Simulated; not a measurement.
# Inequivalent k-points of a Γ-centred 10×10×10 mesh in rock-salt YN

A band-structure program solves one eigenvalue problem for each k-point that symmetry doesn't make redundant. The cost of a ground-state run is close to proportional to the number of such points, so the number is worth knowing before computer time is requested. The case here is yttrium nitride in the rock-salt structure, space group Fm-3m, with two atoms in the primitive cell. How many points of a Γ-centred 10×10×10 mesh on this cell are inequivalent?

| quantity | symbol | value | unit | origin |
| --- | --- | --- | --- | --- |
| divisions along reciprocal vector 1 | $n_1$ | 10 | – | setting of the run |
| divisions along reciprocal vector 2 | $n_2$ | 10 | – | setting of the run |
| divisions along reciprocal vector 3 | $n_3$ | 10 | – | setting of the run |
| order of the point group | $∣P∣$ | 48 | – | from the space group |
| order of the group acting on k (point group with k → −k added) | $∣G∣$ | 48 | – | from the space group |
| mesh points with k ≡ −k | $F(I)$ | 8 | – | 2 for each even division and 1 for each odd one, multiplied |

## Student's solution

The mesh has

$$N = n_1 n_2 n_3 = 10\times 10\times 10 = 1000$$

points. The band energies are unchanged by the 48 operations of the point group. Time reversal adds nothing, because the crystal already has an inversion centre. Each inequivalent point therefore stands for 48 points of the mesh, and

$$N_{irr} = \frac{N}{|G|} = \frac{1000}{48} = 20.8 \approx 21 .$$

The run needs 21 k-points.

*The tutor's comments follow.*

## Points on symmetry elements have short orbits

The group is right and the division is right, but 20.8 is a lower bound, not the answer. A general k-point has 48 distinct images. A point on an axis or a mirror plane is left in place by some operations and has fewer.

The solution carries its own warnings. The quotient isn't an integer, and 21 sets of 48 points would hold more points than the mesh contains. The plainest warning is Γ, which every operation leaves in place: its set has one member, not 48.

## Why the energies repeat

A point operation $R$ of the crystal turns a Bloch state at $\mathbf k$ into one at $R\mathbf k$ with the same energy, so $E_n(R\mathbf k)=E_n(\mathbf k)$. A fractional translation attached to $R$ would change only the phase of the state. In a non-magnetic crystal, time reversal gives $E_n(-\mathbf k)=E_n(\mathbf k)$. The group $G$ is thus the point group with inversion added, which for YN is the point group itself. A Γ-centred mesh with equal divisions is carried onto itself by all of $G$.

To count the orbits, consider all pairs $(R,\mathbf k)$ with $R\mathbf k=\mathbf k$ modulo a reciprocal-lattice vector. If $s$ operations fix a given point, its orbit has $|G|/s$ members, each fixed by $s$ operations. Every orbit, long or short, therefore contributes exactly $|G|$ pairs. Counting the same pairs operation by operation gives Burnside's lemma:

$$N_{irr}=\frac{1}{|G|}\sum_R F(R),$$

where $F(R)$ is the number of mesh points that $R$ fixes.

## Counting the fixed points

For each rotation matrix $R$ in the basis of the cell, $\mathbf k$ runs over all triples $(m_1,m_2,m_3)/10$ with $m_i=0,\dots,9$. A point is counted when $(R^{T}-1)\mathbf k$ consists of integers.

operations of G on this mesh, gathered by kind and by the number of mesh points that each leaves in place (from the rotation matrices in the basis of the cell: F counts the solutions of (Rᵀ − 1)k = integer vector on the mesh):

| kind of operation | number of operations | fixed points F of each | product |
| --- | --- | --- | --- |
| identity | 1 | 1000 | 1000 |
| mirror | 9 | 100 | 900 |
| twofold rotation | 9 | 20 | 180 |
| fourfold rotation | 6 | 10 | 60 |
| threefold rotation | 8 | 10 | 80 |
| inversion | 1 | 8 | 8 |
| fourfold rotoinversion | 6 | 2 | 12 |
| threefold rotoinversion | 8 | 2 | 16 |

The entries can be understood geometrically. A mirror fixes one plane of 10×10 points. A threefold or fourfold rotation fixes one line of 10 points. A twofold rotation fixes two lines; for a cube axis these are the axis through Γ and the line X–W on the zone face, which returns to itself only modulo a reciprocal-lattice vector. Inversion fixes Γ, three X points and four L points, 8 in all. A fourfold rotoinversion fixes Γ and one X point. It would also fix W points, but their coordinates contain quarters, which a division by 10 doesn't reach.

Adding the last column gives

$$\sum_R F(R)=2256,$$

and therefore

$$N_{irr}=\frac{2256}{48}=47 .$$

The saving against the full mesh, and the share of the ideal factor 48 that it reaches, are

$$\frac{N}{N_{irr}}=\frac{1000}{47}=21.3,\qquad \eta=\frac{21.3}{48}=0.44 .$$

If time reversal were the only symmetry left, the group would hold just the identity and $\mathbf k\to-\mathbf k$, and the same lemma would give

$$N_{TR}=\frac{N+F(I)}{2}=\frac{1000+8}{2}=504 .$$

| step | symbol | value | unit |
| --- | --- | --- | --- |
| points in the mesh | $N$ | 1000 | – |
| rough estimate | $N/∣G∣$ | 20.8 | – |
| sum of the products | $\sum_R F(R)$ | 2256 | – |
| irreducible k-points | $N_{irr}$ | 47 | – |
| saving against the full mesh | $N/N_{irr}$ | 21.3 | – |
| share of the ideal saving that is reached | $\eta$ | 0.44 | – |
| count with time reversal alone | $N_{TR}$ | 504 | – |

## Against the program's own reduction

The reference is the number of k-points to which the unnamed program reduced this mesh in a density-functional run on YN. The structure used goes back to an entry of the Crystallography Open Database.

| quantity | by hand | reference | unit | hand value less reference |
| --- | --- | --- | --- | --- |
| irreducible k-points, against the number that the program reduced the mesh to | 47 | 47 (a) | – | 0 |
| rough estimate, against the same number | 20.8 | 47 (a) | – | −26.2 (−56 %) |

(a) Full calculation: unnamed code, DFT r2SCAN, scalar-relativistic, plane waves, PAW; PAW set soft_1.

The orbit count agrees exactly: the mesh has 47 inequivalent points. Both numbers follow from symmetry alone, so the match confirms the bookkeeping and shows that the program used the full group. It doesn't test the computed energies.

The rough division falls short by 26.2 points, and the table shows where they belong. The mirrors contribute 900/48, or about 19, and the remaining operations other than the identity contribute about 7.

## What limits the result, and how it scales

The inputs are integers, so no rounding error enters. The input that can spoil the answer is the group $G$. A displaced atom, a strain or an applied field removes operations, and the count rises. With time reversal alone it reaches 504, and if that is lost too, as it can be with magnetic order, the full 1000. The rise from 47 to 504 is a factor of 10.7, although the group shrinks by a factor of 24, because the short orbits had already kept the saving well below its ideal value.

For a fixed group, the dependence on the division $n$ along each axis follows from the table. The identity term grows as $n^3$, the mirror terms as $n^2$ and the rotation terms as $n$, while the isolated points hardly matter. At $n=10$ these three kinds make up about 0.44, 0.40 and 0.14 of the sum, so the local exponent is

$$\frac{d\ln N_{irr}}{d\ln n}\approx 3\times0.44+2\times0.40+1\times0.14\approx 2.3 .$$

Near this mesh the number of k-points, and with it the cost, grows roughly as $n^{2.3}$. Only for much denser meshes does the growth approach $n^3$ and the saving approach 48, which is the regime in which the student's division becomes a good estimate.

The run (SCF and states at listed k-points, from a saved state, r2SCAN, YN, 2 atoms, k-mesh 10×10×10, cutoff 600 eV) took 1.3 s on 4 threads of Intel Xeon Platinum 8488C (Sapphire Rapids), shared host. The earlier runs whose files it reads are not counted.
